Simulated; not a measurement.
# Collinear magnetic orders of NiO

Does NiO prefer parallel or opposed moments?

Calculated with an electronic-structure code; PBEsol with U = 6 eV on Ni d; plane-wave spin-polarised DFT, collinear, default PAW files, self-consistent single point.

## (1) The starting structure

The structure is cubic, space group Fm-3m (No. 225). Conventional cell: a = 4.172 Å, b = 4.172 Å, c = 4.172 Å, α = 90.00°, β = 90.00°, γ = 90.00°. Nearest to Ni lie 6 O at 2.09 Å. Nearest to O lie 6 Ni at 2.09 Å. Farther neighbours and most contacts between anions are not listed.

As a file:

```cif
data_structure
_symmetry_space_group_name_H-M 'Fm-3m'
_symmetry_Int_Tables_number 225
_cell_length_a 4.1718
_cell_length_b 4.1718
_cell_length_c 4.1718
_cell_angle_alpha 90.000
_cell_angle_beta 90.000
_cell_angle_gamma 90.000
_cell_volume 72.61
loop_
_atom_site_label
_atom_site_type_symbol
_atom_site_symmetry_multiplicity
_atom_site_Wyckoff_symbol
_atom_site_fract_x
_atom_site_fract_y
_atom_site_fract_z
_atom_site_occupancy
Ni1 Ni 4 a 0.00000 0.00000 0.00000 1
O1 O 4 b 0.50000 0.00000 0.00000 1
```

## (2) Run 1 (ferro +)

The first start has every moment pointing the same way.

input.yaml reads:

```yaml
crystal:
  lattice:
    - [0.0, 2.0859016414, 2.0859016414]
    - [2.0859016414, 0.0, 2.0859016414]
    - [2.0859016414, 2.0859016414, 0.0]
  atoms:
    - { symbol: Ni, position: [0.0, 0.0, 0.0], spin: 2.0 }
    - { symbol: O, position: [0.5, 0.5, 0.5] }
magnetization:
  spin_polarized: true
kpoints:
  mp_grid: { grid: [12, 12, 12] }
hamiltonian:
  xc: pbesol
  hubbard: { sites: [{ species: Ni, l: d, u_eff: 6.0 }] }
scf:
  occupations: { method: fermi_dirac, width: 0.1 }
checkpoint:
  write: ground.run
  compress: false
  write_wavefunctions: false
  write_every: 100000
```

On the command line:

```
dft run input.yaml --threads 4 --pin off --max-ram 8192MiB --backend cpu --events-out ev --progress --plain --runs-dir out
```

Numbers of over 12 decimals in the logs are rounded to 6 here.

Log:

```text
Ni: projections on atomic orbitals take those of the free atom [Ne] 3s2 3p6 3d8 4s2, of charge +0.00 (hamiltonian.pseudopotentials.projection_atoms); the dataset's partial waves leave at most 1.6e-6 of an orbital's norm unspanned inside its sphere
O: projections on atomic orbitals take those of the free atom [He] 2s2 2p4, of charge +0.00 (hamiltonian.pseudopotentials.projection_atoms); the dataset's partial waves leave at most 1.9e-8 of an orbital's norm unspanned inside its sphere
Engine: dft, x86_64-unknown-linux-gnu
Pseudopotentials: kind: paw
Pseudopotential: Ni, paw, valence charge 18, recommended cutoff 420 eV (normal), Ni.paw
Pseudopotential: O, paw, valence charge 6, recommended cutoff 420 eV (normal), O.paw
Functional definition: PBEsol
  exchange = pbesol_x
  correlation = pbesol_c
Crystal: 2 atoms, lattice volume = 18.151 Å³
Basis set: ecut = 420 eV, 339 PW (Γ)
Bands: 17, of which v1, the nominal top of the filled ones, is band 12 counted from 1 (11 counted from 0)
Symmetry: 48 space group operations
Space group: Fm-3m (ITA 225), of the structure as read, at distance tolerance 2.6e-5 Å
Magnetic group: BNS 225.116 (UNI 1618), of the structure as read, at distance tolerance 2.6e-5 Å
k-points: 72 of 1728
Non-local potential: Ni, projectors of the file, l = 0: 3, l = 1: 2, l = 2: 3, l = 3: 1
Non-local potential: O, projectors of the file, l = 0: 2, l = 1: 2, l = 2: 1
PAW form: soft (Blöchl's): semilocal exchange-correlation on the pseudo side does not see the compensation charge
PAW frozen core: Ni, regenerated for the run's functional, and the local potential with it (the file was generated under x = pbe(κ = 0.804, μ = 0.219515), c = pbe(β = 0.066725))
PAW frozen core: O, regenerated for the run's functional, and the local potential with it (the file was generated under x = pbe(κ = 0.804, μ = 0.219515), c = pbe(β = 0.066725))
PAW one-centre angular grid: Ni, 590 points (default); XC on 64 Gauss nodes
PAW one-centre angular grid: O, 110 points (default); XC on 64 Gauss nodes
Initial density: superposition of atomic densities (chi_scale 0.1, normalization cell, long waves kept (reshape's long-wave potential 0.00 eV rms))
Starting moments: Σ|m| = 2 μB on 1 of 2 sites
Initial wavefunctions: pseudopotential atomic-orbital guess
Functional: x = pbesol(κ = 0.804, μ = 0.123457), c = pbesol(β = 0.046)
SCF iter   1: F=—  HF=-6364.523252 eV  |F-HF|=—  |Δ(HF+E_count)|=         —  Δρ=3.98e-1 (↑1.10e-1 ↓3.98e-1)  dr2=3.23e1  dr2_m=4.77e0  M=0.572 μB ∫|m|=0.573 μB  β_m=0.30  ethr=3.10e-3  ⟨swp⟩=5.3  Hψ=10446  notcnv=0
preconditioner: auto → none  [metal: Δε(μ)=0.007 eV  Ē_g=16.433 eV  σ=0.100 eV  W_gap=0.02  n_scr=8 (ndim 8)  ℏωp=34.9 eV  f_vac=0.000  D(μ)=1.54/eV (n_scr^D=14)  sad-step TF]
SCF iter   2: F=—  HF=-6361.243512 eV  |F-HF|=—  |Δ(HF+E_count)|=    3.28e0  Δρ=7.45e-2 (↑5.17e-2 ↓7.45e-2)  dr2=4.81e-1  dr2_m=2.48e-1  M=1.689 μB ∫|m|=1.690 μB  β_m=1.00  ethr=3.10e-3  ⟨swp⟩=3.3  Hψ=6855  notcnv=0
SCF iter   3: F=—  HF=-6361.685987 eV  |F-HF|=—  |Δ(HF+E_count)|=   4.42e-1  Δρ=4.91e-2 (↑3.28e-2 ↓4.91e-2)  dr2=2.15e-1  dr2_m=6.82e-2  M=1.860 μB ∫|m|=1.867 μB  β_m=1.00  ethr=2.00e-3  ⟨swp⟩=2.7  Hψ=5689  notcnv=0
SCF iter   4: F=—  HF=-6362.242953 eV  |F-HF|=—  |Δ(HF+E_count)|=   5.57e-1  Δρ=1.84e-2 (↑1.84e-2 ↓1.59e-2)  dr2=8.91e-2  dr2_m=8.02e-3  M=1.930 μB ∫|m|=1.937 μB  β_m=1.00  ethr=8.98e-4  ⟨swp⟩=2.7  Hψ=6046  notcnv=0
SCF iter   5: F=—  HF=-6362.603733 eV  |F-HF|=—  |Δ(HF+E_count)|=   3.61e-1  Δρ=2.94e-2 (↑7.31e-3 ↓2.94e-2)  dr2=9.87e-2  dr2_m=3.78e-2  M=1.997 μB ∫|m|=2.007 μB  β_m=1.00  ethr=3.71e-4  ⟨swp⟩=2.8  Hψ=4958  notcnv=0
SCF iter   6: F=—  HF=-6362.854120 eV  |F-HF|=—  |Δ(HF+E_count)|=   2.50e-1  Δρ=1.53e-2 (↑7.00e-3 ↓1.53e-2)  dr2=6.46e-2  dr2_m=3.01e-3  M=2.000 μB ∫|m|=2.009 μB  β_m=1.00  ethr=3.71e-4  ⟨swp⟩=2.0  Hψ=3644  notcnv=0
SCF iter   7: F=—  HF=-6363.002372 eV  |F-HF|=—  |Δ(HF+E_count)|=   1.48e-1  Δρ=2.21e-3 (↑5.86e-4 ↓2.21e-3)  dr2=1.07e-3  dr2_m=1.78e-4  M=2.000 μB ∫|m|=2.008 μB  β_m=0.30  ethr=2.69e-4  ⟨swp⟩=2.0  Hψ=4127  notcnv=0  defer=14
Mixer restart at iter 7: flushing history
spin-set hold released at iteration 7 (site moments contracting): the magnetisation degrees of freedom join the quasi-Newton model from the next iteration; the mixer history was flushed
SCF iter   8: F=—  HF=-6363.094911 eV  |F-HF|=—  |Δ(HF+E_count)|=   9.25e-2  Δρ=4.04e-3 (↑1.84e-3 ↓4.04e-3)  dr2=1.61e-3  dr2_m=1.27e-3  M=2.000 μB ∫|m|=2.008 μB  β_m=0.65  ethr=4.47e-6  ⟨swp⟩=2.0  Hψ=4777  notcnv=0  defer=14
SCF iter   9: F=—  HF=-6363.208720 eV  |F-HF|=—  |Δ(HF+E_count)|=   1.14e-1  Δρ=4.95e-3 (↑4.95e-3 ↓1.81e-3)  dr2=4.37e-3  dr2_m=8.82e-4  M=2.000 μB ∫|m|=2.008 μB  β_m=0.66  ethr=4.47e-6  ⟨swp⟩=2.5  Hψ=5082  notcnv=0  defer=14
SCF iter  10: F=—  HF=-6363.209489 eV  |F-HF|=—  |Δ(HF+E_count)|=   7.69e-4  Δρ=5.69e-3 (↑1.23e-3 ↓5.69e-3)  dr2=6.78e-3  dr2_m=9.02e-4  M=2.000 μB ∫|m|=2.008 μB  β_m=0.55  ethr=4.47e-6  ⟨swp⟩=2.0  Hψ=5160  notcnv=0  defer=14
SCF iter  11: F=—  HF=-6363.208174 eV  |F-HF|=—  |Δ(HF+E_count)|=   1.31e-3  Δρ=9.29e-4 (↑9.29e-4 ↓6.43e-4)  dr2=1.44e-4  dr2_m=4.09e-5  M=2.000 μB ∫|m|=2.007 μB  β_m=0.48  ethr=4.47e-6  ⟨swp⟩=2.0  Hψ=4123  notcnv=0  defer=14
SCF iter  12: F=—  HF=-6363.208134 eV  |F-HF|=—  |Δ(HF+E_count)|=   3.99e-5  Δρ=3.69e-4 (↑2.15e-4 ↓3.69e-4)  dr2=3.06e-6  dr2_m=1.36e-5  M=2.000 μB ∫|m|=2.007 μB  β_m=0.69  ethr=5.99e-7  ⟨swp⟩=2.1  Hψ=3873  notcnv=0  defer=14
SCF iter  13: F=—  HF=-6363.208140 eV  |F-HF|=—  |Δ(HF+E_count)|=   6.12e-6  Δρ=1.01e-4 (↑8.23e-5 ↓1.01e-4)  dr2=3.55e-7  dr2_m=1.30e-6  M=2.000 μB ∫|m|=2.007 μB  β_m=0.85  ethr=1.28e-8  ⟨swp⟩=2.2  Hψ=4011  notcnv=0  defer=14
SCF iter  14: F=-6363.208141 eV  HF=-6363.208141 eV  |F-HF|=7.27e-9  |Δ(HF+E_count)|=   7.81e-7  Δρ=1.12e-5 (↑1.12e-5 ↓1.10e-5)  dr2=8.60e-10  dr2_m=2.00e-8  M=2.000 μB ∫|m|=2.007 μB  ethr=4.17e-10  ⟨swp⟩=3.0  Hψ=6046  notcnv=0
SCF 1 converged in 14 iterations: F = -6363.208141 eV  dr2 = 8.60e-10
  greatest PAW one-centre occupation: 1.002 electrons in one spin orbital (limit 2), on the Ni atom at site 0 (counted from 0), in its partial waves of l = 1
Symmetry: 8 space group operations
k-points: 242 of 1728
Initial density: read from a saved state, or passed on in memory by an earlier SCF of this step, an earlier step, the calling program or the single point that the run made first
Starting moments: Σ|m| = 2 μB on 1 of 2 sites; this step starts from the density that it was given
Initial wavefunctions: those read from a saved state, or passed on in memory by an earlier step or the calling program
iter 1 solved again at ethr=3.59e-12 eV; its pass at ethr=4.17e-6 eV (dr2=8.62e-10 eV) is discarded
SCF iter   1: F=—  HF=-6363.208141 eV  |F-HF|=—  |Δ(HF+E_count)|=         —  Δρ=1.12e-5 (↑1.12e-5 ↓1.10e-5)  dr2=8.64e-10  dr2_m=2.00e-8  M=2.000 μB ∫|m|=2.007 μB  ethr=3.59e-12  ⟨swp⟩=1.2  Hψ=48371  notcnv=0
preconditioner: auto → none  [insulator: Δε(μ)=1.899 eV  Ē_g=16.345 eV  σ=0.100 eV  W_gap=1.00  n_scr=8 (ndim 8)  ℏωp=34.9 eV  f_vac=0.000  D(μ)=0.00/eV (n_scr^D=0)  ε∞_Penn≈5.5]
an SCF along what the orbitals of the run's state read of its open shells (or to have them read: on a GPU, or by another smearing), with 40 of the crystal's symmetry operations given up (242 k-points in place of 72), reached no lower state that the run goes on to. This is no proof of a minimum
SCF converged after 14 iterations
Magnetization: 2.0000 μB (13.0000 up, 11.0000 down)
Absolute magnetization: 2.0060 μB (∫|ρ↑−ρ↓|, with the PAW one-centre terms)
Spin contamination: 0.0016 ħ² per cell (⟨S²⟩ above its minimum at these occupations)
Per-site moments (μB) at R_I (Å): [(1.706122, 0.860434), (0.220698, 0.860434)]
Free energy (F): -6363.208141 eV
Harris-Foulkes:  -6363.208141 eV  (|F-HF|=7.27e-9)
Internal energy: -6363.208137 eV  (E = F + TS)
E sigma→0 (E₀):  -6363.208139 eV
Entropy (-TS):   -0.000004 eV (-0.002 meV/atom)
Fermi energy:    14.686333 eV
--- Per-component energies (eV) ---
  E_band       = -356.475467
  E_kinetic    = 449.805381
  E_local      = -3979.027636  (includes V_loc(G=0)·N_el)
  E_nonlocal   = 691.153439
  E_hartree    = 1631.686656
  E_xc         = -154.752727
  E_vxc        = -199.459769  (∫ρ·V_xc dr)
  E_hubbard    = 0.785658  (on-site DFT+U / exact-exchange correction)
  E_vhub       = -23.217338  (the Hubbard potential's part of the band-sum identity)
  E_paw        = -1748.295743  (= ΣΔE_a)
  E_vpaw       = -559.107664  (= ΣTr[D̂ρ^β])
  E_aug_tail   = 0.003168  (compensation charges beyond the density's cutoff)
  E_ewald      = -3254.798910
  E_core_change = 0.232577  (= ΣΔE_core)
  E_smearing   = -0.000004  (= −TS)
  E_closure    = -0.000000  (closes the sum)
  Σ components = -6363.208141   (vs F -6363.208141, Δ=0.00e0)
Occupation matrices written to <dir>
```

The job ended after 3.5 s (4 threads of Intel Xeon Platinum 8259CL at 2.50GHz (Skylake/Cascade Lake), shared host; peak memory 0.59 GiB; 11 s of CPU time).

Site moment by atom:

```
atom  site moment (μB)
 Ni1              1.71
  O2              0.22
```

The run ends ferromagnetic, with moments up to 1.71 μB.

## (3) Start 2: antiferro q=(0,1/2,1/2) +−

Wavevectors q are in fractions of the reciprocal vectors of the first cell as typed.

Opposed moments come next; the k mesh has the same density, so that energies compare.

To compare like with like, the orbital state of the lowest run so far is carried over.

This order needs a doubled cell of 4 atoms.

input.yaml reads:

```yaml
crystal:
  lattice:
    - [0.0, 2.0859016414, 2.0859016414]
    - [4.1718032828, 0.0, 4.1718032828]
    - [4.1718032828, 2.0859016414, 2.0859016414]
  atoms:
    - { symbol: Ni, position: [0.0, 0.0, 0.0], spin: 2.0 }
    - { symbol: Ni, position: [0.0, 0.5, 0.0], spin: -2.0 }
    - { symbol: O, position: [0.5, 0.0, 0.5] }
    - { symbol: O, position: [0.5, 0.5, 0.5] }
magnetization:
  spin_polarized: true
kpoints:
  mp_grid: { grid: [12, 6, 12] }
hamiltonian:
  xc: pbesol
  hubbard:
    occupation_matrices:
      a0_more:
        matrix:
          - [0.9974, 0.0, 0.0, 0.0, 0.0]
          - [0.0, 0.998, 0.0, 0.0, 0.0]
          - [0.0, 0.0, 0.998, 0.0, 0.0]
          - [0.0, 0.0, 0.0, 0.9974, 0.0]
          - [0.0, 0.0, 0.0, 0.0, 0.998]
      a0_less:
        matrix:
          - [0.1412, 0.0, 0.0, 0.0, 0.0]
          - [0.0, 0.9967, 0.0, 0.0, 0.0]
          - [0.0, 0.0, 0.9967, 0.0, 0.0]
          - [0.0, 0.0, 0.0, 0.1412, 0.0]
          - [0.0, 0.0, 0.0, 0.0, 0.9967]
    sites:
      - { site: 0, l: d, u_eff: 6.0, starting_ns: [{ spin: up, occupation_matrix: a0_more }, { spin: down, occupation_matrix: a0_less }] }
      - { site: 1, l: d, u_eff: 6.0, starting_ns: [{ spin: up, occupation_matrix: a0_less }, { spin: down, occupation_matrix: a0_more }] }
scf:
  occupations: { method: fermi_dirac, width: 0.1 }
  lower_state_search: "off"
checkpoint:
  write: ground.run
  compress: false
  write_wavefunctions: false
  write_every: 100000
```

Log:

```text
basis.fft_grid_basis auto: the FFT boxes are laid along the combinations [[1, 0, 0], [0, 1, -1], [-1, 0, 1]] of the cell's own vectors, 2.950, 2.950 and 4.172 Å long. The dense box has 20×20×30 points. Along the cell's own vectors, as sized, it would have 20×40×36, 2.40 times as many. basis.fft_grid_basis: typed keeps the cell's own vectors: state it where this run's energies or levels are differenced outside the engine with another run's, or held beside a run that keeps those vectors.
[...]
Crystal: 4 atoms, lattice volume = 36.303 Å³
Basis set: ecut = 420 eV, 681 PW (Γ), FFT grids on a1, a2−a3, −a1+a3
Bands: 32, of which v1, the nominal top of the filled ones, is band 24 counted from 1 (23 counted from 0)
Symmetry: 16 space group operations
[...]
k-points: 100 of 864
[...]
Starting moments: Σ|m| = 4 μB on 2 of 4 sites
Starting magnetic order: antiferromagnet; a translation exchanges its spin sublattices: spin-degenerate at every k-point
[...]
SCF iter   1: F=—  HF=-12728.244477 eV  |F-HF|=—  |Δ(HF+E_count)|=         —  Δρ=1.74e-1 (↑1.74e-1 ↓1.74e-1)  dr2=2.46e1  dr2_m=2.37e0  M=0.000 μB ∫|m|=2.448 μB  β_m=0.30  ethr=3.10e-3  ⟨swp⟩=4.9  Hψ=11059  notcnv=0  defer=108
[...]
spin=Collinear: Kerker preconditioning applied to the charge; magnetization (m = ρ↑ − ρ↓) channel mixes plain (no charge-response kernel on spin).
SCF iter   2: F=—  HF=-12725.846777 eV  |F-HF|=—  |Δ(HF+E_count)|=    2.40e0  Δρ=6.54e-2 (↑6.54e-2 ↓6.54e-2)  dr2=6.60e-1  dr2_m=7.41e-1  M=0.000 μB ∫|m|=3.760 μB  β_m=1.00  ethr=3.10e-3  ⟨swp⟩=3.4  Hψ=7586  notcnv=0  defer=165
[...]
SCF iter  11: F=-12726.390286 eV  HF=-12726.390286 eV  |F-HF|=1.07e-10  |Δ(HF+E_count)|=   5.91e-8  Δρ=2.37e-6 (↑2.37e-6 ↓2.37e-6)  dr2=1.17e-9  dr2_m=1.52e-9  M=0.000 μB ∫|m|=3.796 μB  ethr=2.08e-10  ⟨swp⟩=3.0  Hψ=8218  notcnv=0
SCF 1 converged in 11 iterations: F = -12726.390286 eV  dr2 = 1.17e-9
[...]
SCF converged after 11 iterations
Magnetization: 0.0000 μB (24.0000 up, 24.0000 down)
Absolute magnetization: 3.8041 μB (∫|ρ↑−ρ↓|, with the PAW one-centre terms)
[...]
Per-site moments (μB) at R_I (Å): [(1.714889, 0.860434), (-1.714889, 0.860434), (-0.075089, 0.860434), (0.075089, 0.860434)]
Free energy (F): -12726.390286 eV
[...]
Internal energy: -12726.390279 eV  (E = F + TS)
E sigma→0 (E₀):  -12726.390282 eV
Entropy (-TS):   -0.000007 eV (-0.002 meV/atom)
Fermi energy:    14.805729 eV
[...]
--- Specified on-site occupations, and those of the state reported ---
  electrons in the specified blocks: 16.5226 specified, 16.5112 found
  site 0 (l=d) ↓: largest change of an orbital's occupation 0.0047; electrons 3.2725 specified, 3.2657 found; spectral distance 0.0055
  site 1 (l=d) ↑: largest change of an orbital's occupation 0.0047; electrons 3.2725 specified, 3.2657 found; spectral distance 0.0055
[...]
Occupation matrices written to <dir>
```

The job ended after 2.4 s (4 threads; peak memory 0.52 GiB; 8.3 s of CPU time).

Site moment by atom:

```
atom  site moment (μB)
 Ni1              1.71
 Ni2             -1.71
  O3             -0.08
  O4              0.08
```

The run ends antiferromagnetic, with moments up to 1.71 μB, 6.50 meV an atom above the first run in free energy.

## (4) Order 3, typed as antiferro q=(0,0,1/2) +−

A self-consistent run from these starting moments shows which magnetic state they lead to.

The shells start from the occupation matrices of the lowest run so far, in the hope that the orders share one orbital state.

This order needs a doubled cell of 4 atoms.

This run holds the same structure in another cell (b 5.900 → 2.950 Å, c 5.109 → 5.900 Å, α 30.0 → 60.0°, β 54.7 → 60.0°).

input.yaml, the sections that differ from step 3:

```yaml
crystal:
  lattice:
    - [0.0, 2.0859016414, 2.0859016414]
    - [2.0859016414, 0.0, 2.0859016414]
    - [4.1718032828, 4.1718032828, 0.0]
  atoms:
    - { symbol: Ni, position: [0.0, 0.0, 0.0], spin: 2.0 }
    - { symbol: Ni, position: [0.0, 0.0, 0.5], spin: -2.0 }
    - { symbol: O, position: [0.5, 0.5, 0.25] }
    - { symbol: O, position: [0.5, 0.5, 0.75] }
kpoints:
  mp_grid: { grid: [12, 12, 6] }
# magnetization, hamiltonian, scf, checkpoint: as in step 3
```

Log:

```text
[...]
Crystal: 4 atoms, lattice volume = 36.303 Å³
Basis set: ecut = 420 eV, 683 PW (Γ)
Bands: 32, of which v1, the nominal top of the filled ones, is band 24 counted from 1 (23 counted from 0)
Symmetry: 12 space group operations
[...]
k-points: 98 of 864
[...]
Starting moments: Σ|m| = 4 μB on 2 of 4 sites
[...]
Free energy (F): -12726.643435 eV
[...]
Internal energy: -12726.643435 eV  (E = F + TS)
E sigma→0 (E₀):  -12726.643435 eV
Entropy (-TS):   -0.000000 eV (-0.000 meV/atom)
Fermi energy:    14.531788 eV
[...]
--- Specified on-site occupations, and those of the state reported ---
  electrons in the specified blocks: 16.5226 specified, 16.5977 found
[...]
Occupation matrices written to <dir>
[key lines of the parts left out:]
SCF converged after 12 iterations
Magnetization: 0.0000 μB (24.0000 up, 24.0000 down)
```

Run time: 2.8 s. Hardware: 4 threads; peak memory 0.52 GiB.

Site moment by atom:

```
atom  site moment (μB)
 Ni1              1.65
 Ni2             -1.65
  O3              0.00
  O4              0.00
```

The run ends antiferromagnetic, with moments up to 1.65 μB, 56.8 meV an atom below the first run in free energy.

(Part 1 of 2 ends here.)

[Logs and program files are shortened in this print: banners, set-up blocks, solver, clock and traceback lines can be left out without a mark of their own.]

[Logs are printed without paths, hosts, clocks, repeated set-up lines and the standing remarks that a program may print on its own settings, such as how far it seeks lower states.]

[Hosts, paths, dates, database ids (printed as entryN), source tags and the programs' standing remarks are cut or masked in the printed files.]

[Where a cell is said to come from a database of computed structures, the database is the Materials Project.]
